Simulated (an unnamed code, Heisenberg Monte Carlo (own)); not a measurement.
# MnF2: the spin model worked by hand

Task: from a short table of exchange couplings for MnF2, derive the molecular field and what follows from it.

Method: PBE with U = 4 eV on Mn d; plane-wave spin-polarised DFT, collinear, PAW, exchange couplings from one run's states; PAW set soft_1, in the unnamed code.

The experiments to compare with:

For MnF2, rutile (literature value), “Elastic and magnetic effects on the infrared phonon spectra of MnF2” (2009, arxiv:0910.3137) quotes earlier work: ordering temperature (Neel temperature) 68 K [literature value cited in the introduction].

In doubt: warnings of the run leave room for a lower electronic state (unnamed code), so energies may not be the lowest and differences between runs may mislead.

## (1) Starting point

It takes space group P4_2/mnm (No. 136, tetragonal). The conventional cell has a = 4.874 Å, b = 4.874 Å, c = 3.311 Å, α = 90.00°, β = 90.00°, γ = 90.00°. Nearest to Mn lie 6 F at 2.10 to 2.13 Å. Nearest to F lie 3 Mn at 2.10 to 2.13 Å. Farther neighbours and most contacts between anions are not listed.

## (2) The couplings

File input.yaml:

```yaml
crystal:
  lattice:
    - [4.8738, 0.0, 0.0]
    - [0.0, 4.8738, 0.0]
    - [0.0, 0.0, 3.3107]
  atoms:
    - { symbol: Mn, position: [0.0, 0.0, 0.0], spin: 4.2 }
    - { symbol: Mn, position: [0.5, 0.5, 0.5], spin: -4.2 }
    - { symbol: F, position: [0.3053, 0.3053, 0.0] }
    - { symbol: F, position: [0.1947, 0.8053, 0.5] }
    - { symbol: F, position: [0.6947, 0.6947, 0.0] }
    - { symbol: F, position: [0.8053, 0.1947, 0.5] }
magnetization:
  spin_polarized: true
kpoints:
  mp_grid: { grid: [8, 8, 8] }
  band_path:
    path:
      - [0.0, 0.0, 0.0]
      - [0.5, 0.5, 0.0]
      - [0.5, 0.5, 0.0]
      - [0.5, -0.5, 0.0]
      - [0.0, 0.0, 0.0]
      - [0.0, 0.0, 0.5]
      - [0.5, -0.5, 0.5]
    npoints: 11
hamiltonian:
  xc: pbe
  hubbard:
    sites: [{ species: Mn, l: d, u_eff: 4.0, starting_ns: occupation_matrices }]
    projectors: ortho-atomic
  pseudopotentials: { kind: paw, paw: { folder: soft_1 } }
scf:
  occupations: { method: fermi_dirac, width: 0.05 }
  lower_state_search: "off"
output:
  write_bands: true
  eigenstates:
    nscf_kmesh: { grid: [8, 8, 10] }
    top_band: c58
    exchange_couplings: { magnetic: [{ species: Mn }] }
checkpoint:
  read: ground.run
```

Run with:

```sh
> dft run input.yaml --threads 4 --pin off --max-ram 15360MiB --backend cpu --events-out ev --progress --plain --runs-dir out
```

Numbers of over 12 decimals in the logs are rounded to 6 here.

The log of the run:

```text
[...]
k-point 0 ↑: bands = [... 25 lower, 3.1866, 3.5993, 4.7390, 5.2014, 8.8828, 10.9015, 11.4048, 11.4158, ... 7 higher]
  k-point 1 ↑: bands = [... 25 lower, 3.3746, 3.5636, 4.7292, 5.0398, 9.2950, 10.9904, 11.3733, 11.3813, ... 7 higher]
  k-point 2 ↑: bands = [... 25 lower, 3.5071, 3.6507, 4.7155, 4.7326, 10.3196, 11.1966, 11.2963, 11.3080, ... 7 higher]
  k-point 104 ↓: bands = [... 25 lower, 3.3559, 3.6795, 4.4355, 5.0021, 11.1789, 11.1996, 11.4261, 11.7304, ... 7 higher]
Occupation matrices written to <dir>
[key lines of the parts left out:]
SCF converged after 13 iterations
Magnetization: 0.0000 μB (29.0000 up, 29.0000 down)
Free energy (F): -11033.081282 eV
Fermi energy:    7.159623 eV
```

Run time: 16 min. Hardware: 4 threads of Arm Neoverse V1, shared host; peak memory 2.1 GiB.

This run about the antiferromagnetic state, at constrained moments, gave the couplings below. The convention is E = −Σ J_ij e_i·e_j over ordered pairs of unit vectors, so every pair counts twice and J > 0 favours parallel moments. The Mn atoms that carry the moments see the same couplings, so one of them stands for all; s is +1 for neighbours whose moment is parallel in this state and −1 for opposed ones.

| distance (Å) | neighbours z | s | J (meV) |
| --- | --- | --- | --- |
| 3.31 | 2 | +1 | 0.612 |
| 3.82 | 8 | -1 | -1.89 |

Shells beyond 3.82 Å are left out: from this cut on the running sum stays, over the next shells, within 2.5 % of the sum out to 11.5 Å, so closeness to the program's value is partly built in; the exercise shows the formula.

## (3) Mean-field temperature

Replace the neighbours of one spin by their thermal mean, ⟨e_j⟩ = s_j m ẑ. Since each pair enters the energy twice, the spin feels E = −h e_z with h = 2 J₀ m and J₀ = Σ z s J. A classical unit vector in this field has m = L(h/k_BT), and the Langevin function starts as L(x) ≈ x/3. A solution with m ≠ 0 first appears where 2 J₀/(3 k_BT) = 1.

| distance (Å) | z × s × J | term (meV) | running J₀ (meV) | 2 J₀/3k_B (K) |
| --- | --- | --- | --- | --- |
| 3.31 | 2 × (+1) × (0.612) | 1.22 | 1.22 | 9.47 |
| 3.82 | 8 × (-1) × (-1.89) | 15.1 | 16.3 | 126 |

With k_B = 0.08617 meV/K: T = 2 × 16.34 / (3 × 0.08617) = 126 K. The program, summing all shells, gives 125 K.

## (4) Energies of other orders

The energy of a collinear order is −Σ z s J a spin, with the signs s of that order. Summed by program over every pair out to 11.5 Å, against the free energies of self-consistent runs at a smearing of 0.05 eV (meV a magnetic atom, above «antiferro +−»; q in fractions of the reciprocal vectors of the smallest cell):

| typed order | from the couplings | self-consistent | largest moment (μB) |
| --- | --- | --- | --- |
| antiferro q=(0,0,1/2) +−+− | 17.4 | 9.13 | 4.23 |
| antiferro q=(1/2,1/2,1/2) +−+− | 17.7 | 9.36 | 4.23 |
| antiferro q=(1/2,1/2,0) +−+− | 14.9 | 9.60 | 4.23 |
| antiferro q=(0,1/2,0) +−+− | 14.9 | 9.64 | 4.23 |
| ferro ++ | 30.2 | 20.1 | 4.24 |

## (5) What came out

```
J₀ from the table                     : 16.3 meV
mean-field temperature by hand        : 126 K
mean-field temperature of the program : 125 K
```

The table gives J₀ = 16.3 meV and a mean-field temperature of 126 K, 1.1 % from the program's value. Summed by distance, the neighbours at 3.82 Å support the order most, with 15.1 meV. The couplings miss the energies of the other orders by up to 90 %; leaving out the last 1 Å of pairs moves the sums by under 0.01 meV. Fluctuations lower the estimate: 90.0 K by Tyablikov, 93.4 K by Monte Carlo (own code), smoothed heat-capacity peak and 103 K by its susceptibility peak, against 125 K in mean field. Possible causes of the miss against experiment: the U used is a customary value.

**Limits.** The temperatures are classical; the common factor (S+1)/S = 1.4 would raise each of them and widen every miss. On simple test lattices, Monte Carlo cells of this size put the heat-capacity peak about 5 % under the transition. This exercise is set only for crystals whose listed pairs give the program's mean-field value within 4 %, so that agreement is no test of the method. Temperatures are for classical spins of fixed length. The cell is a database entry; whether it is the phase that this substance takes at low temperature was not checked, so the results belong to this structure alone. The program's own search for lower states was off in the run that this rests on.

Calculation against experiment:

| quantity | measured | mean field, by hand | Tyablikov | Monte Carlo (own code), smoothed heat-capacity peak | its susceptibility peak |
| --- | --- | --- | --- | --- | --- |
| ordering temperature (K) | 68 | 126 (+86.0 %) | 90 (+32.4 %) | 93 (+37.4 %) | 103 (+51.2 %) |

Measured values from arxiv:0910.3137 (2009).

**Verdict.** For the ordering temperature, of the levels listed nearest comes Tyablikov (+32.4 %, a clear miss) and farthest mean field, by hand (+86.0 %, a clear miss). No cell relaxation is part of this session.

[Logs and program files are shortened in this print: banners, set-up blocks, solver, clock and traceback lines can be left out without a mark of their own.]

[Logs are printed without paths, hosts, clocks, repeated set-up lines and the standing remarks that a program may print on its own settings, such as how far it seeks lower states.]

[Hosts, paths, dates, database ids (printed as entryN), source tags and the programs' standing remarks are cut or masked in the printed files.]

[Where a cell is said to come from a database of computed structures, the database is the Materials Project.]
